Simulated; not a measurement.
# CaS (Oldhamite, Fm-3m): thermal expansion under pressure

Wanted: expansion, heat capacity and stiffness of CaS (Oldhamite) along isobars.

Program: an electronic-structure code. Level of theory: DFT RPBE, scalar-relativistic, plane waves, PAW. Results are calculated unless marked as measured.

The database entry behind the starting cell differs from later determinations by our own check (0.1 to 0.3 % short, probably kX units), so it need not match the best structure at ambient conditions.

## Step 1: The structure

It takes space group Fm-3m (No. 225, cubic). Conventional cell: a = 5.686 Å, b = 5.686 Å, c = 5.686 Å, α = 90.00°, β = 90.00°, γ = 90.00°. Nearest to Ca lie 6 S at 2.84 Å. Nearest to S lie 6 Ca at 2.84 Å. Farther neighbours and most contacts between anions are not listed.

## Step 2: Probe on a coarse mesh

A cheap single point shows whether the cell is a metal or an insulator and how far it is from rest; that sets the k-mesh and the occupations of what follows.

input.yaml

```yaml
crystal:
  lattice:
    - [0.0, 2.843, 2.843]
    - [2.843, 0.0, 2.843]
    - [2.843, 2.843, 0.0]
  atoms:
    - { symbol: Ca, position: [0.0, 0.0, 0.0] }
    - { symbol: S, position: [0.5, 0.5, 0.5] }
kpoints:
  mp_grid: { grid: [6, 6, 6] }
hamiltonian:
  xc: rpbe
scf:
  occupations: { method: gaussian, width: 0.1 }
output:
  forces: true
  stress: true
  eigenvalues: true
```

Started as:

```bash
$ dft run input.yaml --threads 4 --pin off --max-ram 8192MiB --backend cpu --events-out ev --progress --plain --runs-dir out
```

Numbers of over 12 decimals in the logs are rounded to 6 here.

The program printed:

```text
Engine: dft, aarch64-unknown-linux-gnu
Pseudopotentials: kind: paw
Pseudopotential: Ca, paw, valence charge 10, recommended cutoff 420 eV (normal), Ca.paw
Pseudopotential: S, paw, valence charge 6, recommended cutoff 420 eV (normal), S.paw
Functional definition: RPBE
  parameter kappa = 0.804
  parameter beta = 0.066725
  exchange = rpbe_x(kappa = kappa, mu = beta*pi^2/3)
  correlation = pbe_c(beta = beta)
Crystal: 2 atoms, lattice volume = 45.958 Å³
Basis set: ecut = 420 eV, 893 PW (Γ), exchange–correlation on 54×54×54 points (8 copies of the dense FFT grid, shifted against one another)
Bands: 12, of which v1, the nominal top of the filled ones, is band 8 counted from 1 (7 counted from 0)
Symmetry: 48 space group operations
Space group: Fm-3m (ITA 225), of the structure as read, at distance tolerance 3.6e-5 Å
k-points: 16 of 216
Non-local potential: Ca, projectors of the file, l = 0: 3, l = 1: 2, l = 2: 2
Non-local potential: S, projectors of the file, l = 0: 2, l = 1: 2, l = 2: 2
PAW form: soft (Blöchl's): semilocal exchange-correlation on the pseudo side does not see the compensation charge
PAW frozen core: Ca, regenerated for the run's functional, and the local potential with it (the file was generated under x = pbe(κ = 0.804, μ = 0.219515), c = pbe(β = 0.066725))
PAW frozen core: S, regenerated for the run's functional, and the local potential with it (the file was generated under x = pbe(κ = 0.804, μ = 0.219515), c = pbe(β = 0.066725))
PAW one-centre angular grid: Ca, 110 points (default); XC on 64 Gauss nodes
PAW one-centre angular grid: S, 110 points (default); XC on 64 Gauss nodes
Initial density: superposition of atomic densities (neutral atoms: chi_scale 0, normalization atom), corrected by the library's trained network
Initial wavefunctions: pseudopotential atomic-orbital guess
Functional: x = rpbe, c = pbe(β = 0.066725)
SCF iter   1: F=—  HF=-2730.973805 eV  |F-HF|=—  |Δ(HF+E_count)|=         —  Δρ=2.38e-3  dr2=2.82e-3  ethr=1.77e-3  ⟨swp⟩=6.5  Hψ=1304  notcnv=0
preconditioner: auto → none  [insulator: Δε(μ)=2.495 eV  Ē_g=16.445 eV  σ=0.100 eV  W_gap=1.00  n_scr=14 (ndim 8)  ℏωp=20.5 eV  f_vac=0.000  D(μ)=0.00/eV (n_scr^D=0)  ε∞_Penn≈2.6]
SCF iter   2: F=—  HF=-2730.973730 eV  |F-HF|=—  |Δ(HF+E_count)|=   7.55e-5  Δρ=1.34e-3  dr2=5.21e-4  ethr=1.76e-5  ⟨swp⟩=2.1  Hψ=389  notcnv=0
SCF iter   3: F=—  HF=-2730.973721 eV  |F-HF|=—  |Δ(HF+E_count)|=   9.34e-6  Δρ=6.18e-4  dr2=1.04e-4  ethr=3.26e-6  ⟨swp⟩=2.5  Hψ=280  notcnv=0
SCF iter   4: F=—  HF=-2730.973762 eV  |F-HF|=—  |Δ(HF+E_count)|=   4.19e-5  Δρ=1.73e-4  dr2=1.44e-5  ethr=6.49e-7  ⟨swp⟩=1.0  Hψ=192  notcnv=0
SCF iter   5: F=—  HF=-2730.973817 eV  |F-HF|=—  |Δ(HF+E_count)|=   5.50e-5  Δρ=2.84e-5  dr2=6.10e-7  ethr=9.00e-8  ⟨swp⟩=2.4  Hψ=245  notcnv=0
SCF iter   6: F=-2730.973817 eV  HF=-2730.973817 eV  |F-HF|=1.72e-9  |Δ(HF+E_count)|=   4.41e-8  Δρ=2.67e-6  dr2=2.89e-9  ethr=6.25e-10  ⟨swp⟩=6.3  Hψ=997  notcnv=0
SCF 1 converged in 6 iterations: F = -2730.973817 eV  dr2 = 2.89e-9
  greatest PAW one-centre occupation: 0.995 electrons in one spin orbital (limit 2), on the Ca atom at site 0 (counted from 0), in its partial waves of l = 0
SCF converged after 6 iterations
Free energy (F): -2730.973817 eV
Harris-Foulkes:  -2730.973817 eV  (|F-HF|=1.72e-9)
Internal energy: -2730.973817 eV  (E = F + TS)
E sigma→0 (E₀):  -2730.973817 eV
Fermi energy:    7.359806 eV
--- Per-component energies (eV) ---
  E_band       = -132.525338
  E_kinetic    = 387.130890
  E_local      = -820.802295  (includes V_loc(G=0)·N_el)
  E_nonlocal   = 90.176861
  E_hartree    = 270.369609
  E_xc         = -237.038816
  E_vxc        = -261.212314  (∫ρ·V_xc dr)
  E_paw        = -1465.588160  (= ΣΔE_a)
  E_vpaw       = -68.556390  (= ΣTr[D̂ρ^β])
  E_aug_tail   = -0.000004  (compensation charges beyond the density's cutoff)
  E_ewald      = -955.134092
  E_core_change = -0.087810  (= ΣΔE_core)
  E_smearing   = -0.000000  (= −TS)
  E_closure    = 0.000000  (closes the sum)
  Σ components = -2730.973817   (vs F -2730.973817, Δ=0.00e0)
--- Forces (eV/Å), atoms counted from 1 ---
  atom   1  Ca    -0.00000000    -0.00000000    -0.00000000
  atom   2  S      0.00000000     0.00000000    -0.00000000
  max |Σ_I F_I| component: 4.47e-30 eV/Å
--- Stress (GPa, compression-positive) ---
        3.042161      -0.000000       0.000000
       -0.000000       3.042161      -0.000000
        0.000000      -0.000000       3.042161
  P = ⅓ Tr σ = 3.0422 GPa (30.422 kbar)
--- Band table (eV; the first three rows and the last of 16) ---
  k-point 0: bands = [... 4 lower, -5.1948, 6.1223, 6.1223, 6.1223, 10.3884, 10.3884, 10.3884, 10.5007]
  k-point 1: bands = [... 4 lower, -5.0106, 5.1050, 5.7606, 5.7606, 10.4197, 10.7741, 10.7741, 11.6369]
  k-point 2: bands = [... 4 lower, -4.6112, 3.6735, 5.2057, 5.2057, 10.7880, 11.6994, 11.6994, 12.9372]
  k-point 15: bands = [... 4 lower, -4.4887, 4.0860, 4.7376, 4.7586, 9.8996, 12.1117, 12.1278, 12.7240]
```

Elapsed: 0.37 s, on 4 threads of Arm Neoverse V1, shared host; peak memory 0.27 GiB.

Numbers from this step:

* pressure: 3.042 GPa
* gap on the k-mesh: 2.475 eV
* volume per atom: 22.98 Å³

The start is under 3.0 GPa at this level and looks like an insulator or semiconductor on this mesh.

## Step 3: Relaxation

The vibrations must be taken about the equilibrium of this functional, not about the starting cell, so the structure is relaxed.

input.yaml, the sections that differ from step 2:

```yaml
kpoints:
  mp_grid: { grid: [8, 8, 8] }
scf:
  occupations: { method: gaussian, width: 0.02 }
output:
  forces: true
  stress: true
  eigenvalues: true
  write_density: true
  write_potential: true
  elf: true
  volumetric_format: npy
relax:
  adjacent_minimum: "off"
  f_tol: 0.005
  max_steps: 80
  cell: { stress_tol: 0.05 }
# crystal, hamiltonian: as in step 2
```

The program printed:

```text
[...]
Crystal: 2 atoms, lattice volume = 45.958 Å³
Basis set: ecut = 420 eV, 893 PW (Γ), exchange–correlation on 54×54×54 points (8 copies of the dense FFT grid, shifted against one another)
Bands: 12, of which v1, the nominal top of the filled ones, is band 8 counted from 1 (7 counted from 0)
Symmetry: 48 space group operations
[...]
k-points: 29 of 512
[...]
SCF iter   1: F=—  HF=-2730.974345 eV  |F-HF|=—  |Δ(HF+E_count)|=         —  Δρ=2.37e-3  dr2=2.72e-3  ethr=1.77e-3  ⟨swp⟩=7.6  Hψ=2518  notcnv=0
[...]
SCF iter   6: F=-2730.974246 eV  HF=-2730.974246 eV  |F-HF|=3.00e-9  |Δ(HF+E_count)|=   2.95e-9  Δρ=2.25e-6  dr2=9.46e-10  ethr=3.83e-10  ⟨swp⟩=5.8  Hψ=1929  notcnv=0
SCF 1 converged in 6 iterations: F = -2730.974246 eV  dr2 = 9.46e-10
[...]
relax step   1: F+E_penalty+E_count = -2730.97424557 eV  Δ(F+E_penalty+E_count) = +0.000e0 eV  max|allowed force component| = 2.399e-30 eV/Å  Δτ_max = 0.0000 Å  P = +3.036 GPa  Ω = 45.958 Å³  (6 SCF iters, dr2 threshold 1.00e-7 eV, accepted)
Crystal: 2 atoms, lattice volume = 49.726 Å³
Basis set: ecut = 420 eV, 941 PW (Γ), exchange–correlation on 54×54×54 points (8 copies of the dense FFT grid, shifted against one another)
[...]
iter 1 solved again at ethr=4.82e-5 eV; its pass at ethr=3.10e-3 eV (dr2=7.72e-3 eV) is discarded
[...]
SCF iter   6: F=-2730.991432 eV  HF=-2730.991432 eV  |F-HF|=1.74e-8  |Δ(HF+E_count)|=   2.18e-6  Δρ=3.56e-6  dr2=8.64e-9  ethr=1.25e-9  ⟨swp⟩=10.2  Hψ=2603  notcnv=0
SCF 2 converged in 6 iterations: F = -2730.991432 eV  dr2 = 8.64e-9
relax step   2: F+E_penalty+E_count = -2730.99143233 eV  Δ(F+E_penalty+E_count) = -1.719e-2 eV  max|allowed force component| = 9.532e-31 eV/Å  Δτ_max = 0.0000 Å  P = -1.274 GPa  Ω = 49.726 Å³  energy of the carried Pulay correction = -1.951e-4 eV  (6 SCF iters, dr2 threshold 2.00e-7 eV, accepted)
Crystal: 2 atoms, lattice volume = 48.550 Å³
[...]
SCF iter   5: F=-2730.996647 eV  HF=-2730.996647 eV  |F-HF|=1.50e-7  |Δ(HF+E_count)|=   2.18e-6  Δρ=1.30e-5  dr2=1.06e-7  ethr=1.25e-9  ⟨swp⟩=6.4  Hψ=2080  notcnv=0
SCF 3 converged in 5 iterations: F = -2730.996647 eV  dr2 = 1.06e-7
relax step   3: F+E_penalty+E_count = -2730.99664681 eV  Δ(F+E_penalty+E_count) = -5.214e-3 eV  max|allowed force component| = 2.991e-30 eV/Å  Δτ_max = 0.0000 Å  P = -0.106 GPa  Ω = 48.550 Å³  energy of the carried Pulay correction = -1.358e-4 eV  (5 SCF iters, dr2 threshold 2.00e-7 eV, accepted)
[...]
relax step   4: F+E_penalty+E_count = -2730.99668523 eV  Δ(F+E_penalty+E_count) = -3.841e-5 eV  max|allowed force component| = 3.106e-30 eV/Å  Δτ_max = 0.0000 Å  P = -0.004 GPa  Ω = 48.454 Å³  energy of the carried Pulay correction = -1.309e-4 eV  (4 SCF iters, dr2 threshold 2.82e-8 eV, accepted)
Basis set: ecut = 420 eV, 941 PW (Γ), exchange–correlation on 60×60×60 points (8 copies of the dense FFT grid, shifted against one another)
[...]
SCF iter   1: F=—  HF=-2730.996818 eV  |F-HF|=—  |Δ(HF+E_count)|=         —  Δρ=5.33e-5  dr2=1.90e-7  ethr=6.72e-7  ⟨swp⟩=2.8  Hψ=3374  notcnv=0
eigensolver tolerance schedule: the retry pair's looser diagonalisation over-reported the residual by 563.74 of it (diagonalisation noise at 0.14 of the residual, at the tolerance the schedule requests for it); recorded, not acted on — ethr = c·dr2/N_el stays at c = 1.0e-1
[...]
SCF iter   2: F=—  HF=-2730.996826 eV  |F-HF|=—  |Δ(HF+E_count)|=   7.47e-6  Δρ=2.62e-5  dr2=4.90e-8  ethr=1.19e-9  ⟨swp⟩=2.0  Hψ=577  notcnv=0
[...]
SCF iter   7: F=-2730.996826 eV  HF=-2730.996826 eV  |F-HF|=0.00e0  |Δ(HF+E_count)|=  8.19e-12  Δρ=3.28e-8  dr2=5.95e-13  ethr=1.00e-12  ⟨swp⟩=5.4  Hψ=1257  notcnv=0
SCF 5 converged in 7 iterations: F = -2730.996826 eV  dr2 = 5.95e-13
relax step   5: F+E_penalty+E_count = -2730.99682611 eV  Δ(F+E_penalty+E_count) = -1.409e-4 eV  max|allowed force component| = 2.991e-30 eV/Å  Δτ_max = 0.0000 Å  P = -0.004 GPa  Ω = 48.454 Å³  stress off target by 3.58e-3 GPa  SCF on the basis re-selected at this cell (its energy is not comparable with the rows above)  (7 SCF iters)
basis re-selected at this cell: Δ(F+E_penalty+E_count) = -1.409e-4 eV, ΔP = +0.001 GPa vs the last step (what re-selecting the basis moved, of the pressure what is left beyond the Pulay correction that the steps carried, after the strain that the cell walked since its last selection, with what the two solves' SCF thresholds leave and, on support functions, any second-order correction that the steps lacked; it is no measure of the basis error at this ecutwfc). The dense FFT grid was sized anew with the basis: this SCF ran on 30×30×30 points, the steps before it on 27×27×27, so part of this shift can come from that change (see relax.cell in the input reference). [rest of the remark cut]
SCF converged after 7 iterations
Free energy (F): -2730.996826 eV
[...]
Internal energy: -2730.996826 eV  (E = F + TS)
E sigma→0 (E₀):  -2730.996826 eV
Fermi energy:    6.884431 eV
[...]
--- Stress (GPa, compression-positive) ---
       -0.003581      -0.000000      -0.000000
       -0.000000      -0.003581      -0.000000
        0.000000      -0.000000      -0.003581
  P = ⅓ Tr σ = -0.0036 GPa (-0.036 kbar)
--- Band table (eV; the first three rows and the last of 29) ---
  k-point 0: bands = [... 4 lower, -5.5571, 5.5912, 5.5912, 5.5912, 9.6495, 9.8565, 9.8565, 9.8565]
  k-point 1: bands = [... 4 lower, -5.4637, 4.9823, 5.3929, 5.3929, 9.8193, 10.0666, 10.0666, 10.4114]
  k-point 2: bands = [... 4 lower, -5.2272, 3.9003, 4.9950, 4.9950, 9.9493, 10.6007, 10.6007, 11.6623]
  k-point 28: bands = [... 4 lower, -4.8996, 3.9304, 3.9304, 4.1662, 10.4558, 10.4558, 11.5206, 11.8572]
--- Relaxed structure (4 steps of the walk, 4 accepted, 1 SCFs on fresh bases) ---
  F+E_penalty+E_count = -2730.99682611 eV   max|allowed force component| = 2.991e-30 eV/Å   (the final SCF, on the basis selected at the relaxed cell)
  cell:  # Å, volume = 48.4537 Å³
    - [0, 2.893559, 2.893559]
    - [2.893559, 0, 2.893559]
    - [2.893559, 2.893559, 0]
  atoms:
    - { symbol: Ca, position: [0, 0, 0] }
    - { symbol: S, position: [0.5, 0.5, 0.5] }
```

Elapsed: 2.1 s, on 4 threads; peak memory 0.31 GiB.

Step by step:

| step | energy less that of the first step (eV) | largest force component (eV/Å) | pressure (GPa) | volume (Å³) |
| --- | --- | --- | --- | --- |
| 1 | 0.0000 | 0.0000 | 3.04 | 45.96 |
| 2 | -0.0172 | 0.0000 | -1.27 | 49.73 |
| 3 | -0.0224 | 0.0000 | -0.11 | 48.55 |
| 4 | -0.0224 | 0.0000 | 0.00 | 48.45 |
| 5* | -0.0226 | 0.0000 | 0.00 | 48.45 |

Relaxation steps marked * repeat the geometry before them on a plane-wave basis chosen anew for their cell, so energy and pressure can jump there.

The run keeps the 48 symmetry operations that it works with, so distortions that break them were not tested.

| conventional cell, symmetrised | before | after | change |
| --- | --- | --- | --- |
| a (Å) | 5.686 | 5.787 | +1.8 % |
| b (Å) | 5.686 | 5.787 | +1.8 % |
| c (Å) | 5.686 | 5.787 | +1.8 % |
| volume (Å³/atom) | 22.98 | 24.23 | +5.4 % |

Final coordinates:

```xyz
2
Lattice="0.0000 2.8936 2.8936 2.8936 0.0000 2.8936 2.8936 2.8936 0.0000" Properties=species:S:1:pos:R:3 pbc="T T T"
Ca    0.0000    0.0000    0.0000
S     2.8936    2.8936    2.8936
```

This step gave:

- pressure: -0.003581 GPa
- gap on the k-mesh: 2.586 eV
- volume per atom: 24.23 Å³

Valence density in the ac plane of the conventional cell at fractional y = 0.000, with atoms of Ca and S within 0.2 Å of it. It is the smooth field of the valence electrons, not physical close to the nuclei.

Values in e/Å³, 16 rows by 16 columns, each cell a mean:
```
5.6 3.4 0.9 0.2 0.2 0.5 1.0 0.8 0.6 1.0 0.8 0.3 0.2 0.4 2.1 4.9
2.5 1.3 0.4 0.1 0.2 0.4 0.7 1.0 1.0 0.9 0.5 0.2 0.1 0.2 0.8 2.1
0.5 0.3 0.1 0.1 0.1 0.2 0.4 0.5 0.6 0.4 0.2 0.1 0.1 0.1 0.2 0.4
0.2 0.1 0.1 0.1 0.1 0.1 0.2 0.2 0.2 0.2 0.1 0.1 0.1 0.1 0.1 0.2
0.3 0.3 0.2 0.1 0.1 0.1 0.1 0.2 0.2 0.1 0.1 0.1 0.1 0.1 0.2 0.3
0.8 0.6 0.4 0.2 0.1 0.1 0.4 0.9 1.1 0.6 0.2 0.1 0.1 0.2 0.5 0.8
1.0 1.0 0.6 0.3 0.1 0.3 1.3 3.4 4.0 2.2 0.6 0.1 0.2 0.4 0.9 1.0
0.3 1.0 0.8 0.3 0.2 0.5 2.5 5.6 6.4 4.0 1.1 0.2 0.2 0.6 1.0 0.6
0.6 1.0 0.8 0.3 0.2 0.4 2.1 4.9 5.6 3.4 0.9 0.2 0.2 0.5 1.0 0.8
1.0 0.9 0.5 0.2 0.1 0.2 0.8 2.1 2.5 1.3 0.4 0.1 0.2 0.4 0.7 1.0
0.6 0.4 0.2 0.1 0.1 0.1 0.2 0.4 0.5 0.3 0.1 0.1 0.1 0.2 0.4 0.5
0.2 0.2 0.1 0.1 0.1 0.1 0.1 0.2 0.2 0.1 0.1 0.1 0.1 0.1 0.2 0.2
0.2 0.1 0.1 0.1 0.1 0.1 0.2 0.3 0.3 0.3 0.2 0.1 0.1 0.1 0.1 0.2
1.1 0.6 0.2 0.1 0.1 0.2 0.5 0.8 0.8 0.6 0.4 0.2 0.1 0.1 0.4 0.9
4.0 2.2 0.6 0.1 0.2 0.4 0.9 1.0 1.0 1.0 0.6 0.3 0.1 0.3 1.3 3.4
6.4 4.0 1.1 0.2 0.2 0.6 1.0 0.6 0.3 1.0 0.8 0.3 0.2 0.5 2.5 5.6
```
Columns run along a (5.8 Å), rows up along c (5.8 Å), edges of the conventional cell, whose origin can differ from the input's. Atoms in or near the plane, at fractional coordinates: Ca at (0.00, 0.00), Ca at (0.50, 0.50), S at (0.50, 0.00), S at (0.00, 0.50).

Electrostatic potential energy in the ac plane of the conventional cell at fractional y = 0.000, with atoms of Ca and S within 0.2 Å of it. With pseudopotentials it is smooth inside the atoms' cores, unlike the true potential.

Values in eV, 16 rows by 16 columns, each cell a mean:
```
-55 -40 -12   3   7   2 -20 -28 -25 -28  -6   6   6  -3 -26 -52
-31 -18  -3   5   8   6  -5 -20 -23 -13   3   8   7   2 -10 -26
 -4   0   4   7   9   9   6   2   1   4   8   9   8   6   2  -3
  5   6   8   9   9   9   8   7   7   8   9   9   9   8   7   6
  6   7   9   9   9   7   5   3   3   4   6   8   9   9   8   6
 -9  -1   7   9   8   4  -3 -12 -14  -7   2   6   9   8   3  -6
-29 -22  -1   7   6   0 -18 -40 -45 -28  -7   4   8   4 -13 -28
-20 -29  -9   6   5  -4 -31 -55 -57 -45 -14   3   7   1 -23 -25
-25 -28  -6   6   6  -3 -26 -52 -55 -40 -12   3   7   2 -20 -28
-23 -13   3   8   7   2 -10 -26 -31 -18  -3   5   8   6  -5 -20
  1   4   8   9   8   6   2  -3  -4   0   4   7   9   9   6   2
  7   8   9   9   9   8   7   6   5   6   8   9   9   9   8   7
  3   4   6   8   9   9   8   6   6   7   9   9   9   7   5   3
-14  -7   2   6   9   8   3  -6  -9  -1   7   9   8   4  -3 -12
-45 -28  -7   4   8   4 -13 -28 -29 -22  -1   7   6   0 -18 -40
-57 -45 -14   3   7   1 -23 -25 -20 -29  -9   6   5  -4 -31 -55
```
Columns run along a (5.8 Å; values clipped at the 3rd and 97th percentile), rows up along c (5.8 Å), edges of the conventional cell, whose origin can differ from the input's. Atoms in or near the plane, at fractional coordinates: Ca at (0.00, 0.00), Ca at (0.50, 0.50), S at (0.50, 0.00), S at (0.00, 0.50).

ELF in the ac plane of the conventional cell at fractional y = 0.000, with atoms of Ca and S within 0.2 Å of it. It is the smooth field of the valence electrons, not physical close to the nuclei.

Ten even steps from '0' (0.05) to '9' (0.85), each cell a mean:
```
9961599427981399
9830599989971169
4200379999850013
1110035555410011
8863000110001578
9996103675104899
6898128999505997
0698149999715982
2798139999615994
8997116998305999
9985001342003799
5541001111100355
1000157888630001
7510489999961036
9950599768981289
9971598206981499
```
Columns run along a (5.8 Å), rows up along c (5.8 Å), edges of the conventional cell, whose origin can differ from the input's. Atoms in or near the plane, at fractional coordinates: Ca at (0.00, 0.00), Ca at (0.50, 0.50), S at (0.50, 0.00), S at (0.00, 0.50).

The relaxation ends with a pressure of 0.00 GPa.

## Step 4: Tight relaxation

The relaxation is repeated with tighter thresholds on force and stress, since phonons are sensitive to what is left; a change of mesh or smearing in the input moves the cell too.

input.yaml

```yaml
crystal:
  lattice:
    - [0.0, 2.893559135, 2.893559135]
    - [2.893559135, 0.0, 2.893559135]
    - [2.893559135, 2.893559135, 0.0]
  atoms:
    - { symbol: Ca, position: [0.0, 0.0, 0.0] }
    - { symbol: S, position: [0.5, 0.5, 0.5] }
kpoints:
  mp_grid: { grid: [8, 8, 8] }
hamiltonian:
  xc: rpbe
scf:
  occupations: { method: fixed }
output:
  forces: true
  stress: true
  eigenvalues: true
relax:
  adjacent_minimum: "off"
  f_tol: 0.001
  max_steps: 60
  cell: { stress_tol: 0.01 }
```

The program printed:

```text
[...]
Crystal: 2 atoms, lattice volume = 48.454 Å³
Basis set: ecut = 420 eV, 941 PW (Γ), exchange–correlation on 60×60×60 points (8 copies of the dense FFT grid, shifted against one another)
Bands: 12, of which v1, the nominal top of the filled ones, is band 8 counted from 1 (7 counted from 0)
Symmetry: 48 space group operations
[...]
k-points: 29 of 512
[...]
k-point 28: bands = [... 4 lower, -4.8996, 3.9304, 3.9304, 4.1662, 10.4558, 10.4558, 11.5206, 11.8572]
--- Relaxed structure (1 steps of the walk, 1 accepted, 1 SCFs on fresh bases) ---
[...]
cell:  # Å, volume = 48.4537 Å³
    - [0.0, 2.893559135, 2.893559135]
    - [2.893559135, 0.0, 2.893559135]
    - [2.893559135, 2.893559135, 0.0]
  atoms:
    - { symbol: Ca, position: [0.0, 0.0, 0.0] }
    - { symbol: S, position: [0.5, 0.5, 0.5] }
[key lines of the parts left out:]
SCF converged after 9 iterations
Free energy (F): -2730.996826 eV
Fermi energy:    5.591233 eV
P = ⅓ Tr σ = -0.0036 GPa (-0.036 kbar)
```

Run time: 0.99 s. Hardware: 4 threads; peak memory 0.31 GiB; 3.1 s of CPU time.

Little changed from the start: no atom moved by 0.005 Å and no cell edge by 0.1 %.

This step gave:

* pressure: -0.003580 GPa

The residual pressure is -0.0036 GPa, small enough for phonons.

## Step 5: An input with a fault

This input was changed on purpose, to see how the program answers.

input.yaml, the sections that differ from step 4:

```yaml
scf:
  occupations: { method: fixed }
  max_iter: 50
output:
  eigenvalues: true
phonons:
  method: dfpt
  qmesh: [4, 4, 4]
  thermal_expansion: { pressure: "5 eV" }
# crystal, kpoints, hamiltonian: as in step 4
# relax: removed
```

The program printed:

```text
Error: YAML parse error: error: line 21 column 34: expected [pressure], got [energy] (`eV`)
  --> <input>:21:34
   |
19 |   method: dfpt
20 |   qmesh: [4, 4, 4]
21 |   thermal_expansion: { pressure: "5 eV" }
   |                                  ^ expected [pressure], got [energy] (`eV`)
```

Run time: 0.02 s. Hardware: 4 threads; peak memory 0.022 GiB.

The input was rejected at the start.

The program's message: “Error: YAML parse error: error: line 21 column 34: expected [pressure], got [energy] (`eV`)
  --> <input>:21:34
   |
19 |   method: dfpt
20 |   qmesh: [4, 4, 4]
21 |   thermal_expansion: { pressure: " …”

The fault put into the input: a pressure in the wrong unit.

(Continued in part 2 of 3.)

[Logs are printed without paths, hosts, clocks, repeated set-up lines and the standing remarks that a program may print on its own settings, such as how far it seeks lower states.]

[Hosts, paths, dates, database ids (printed as entryN), source tags and the programs' standing remarks are cut or masked in the printed files.]

[A step with changed settings may run another functional than the one named; its input shows which.]
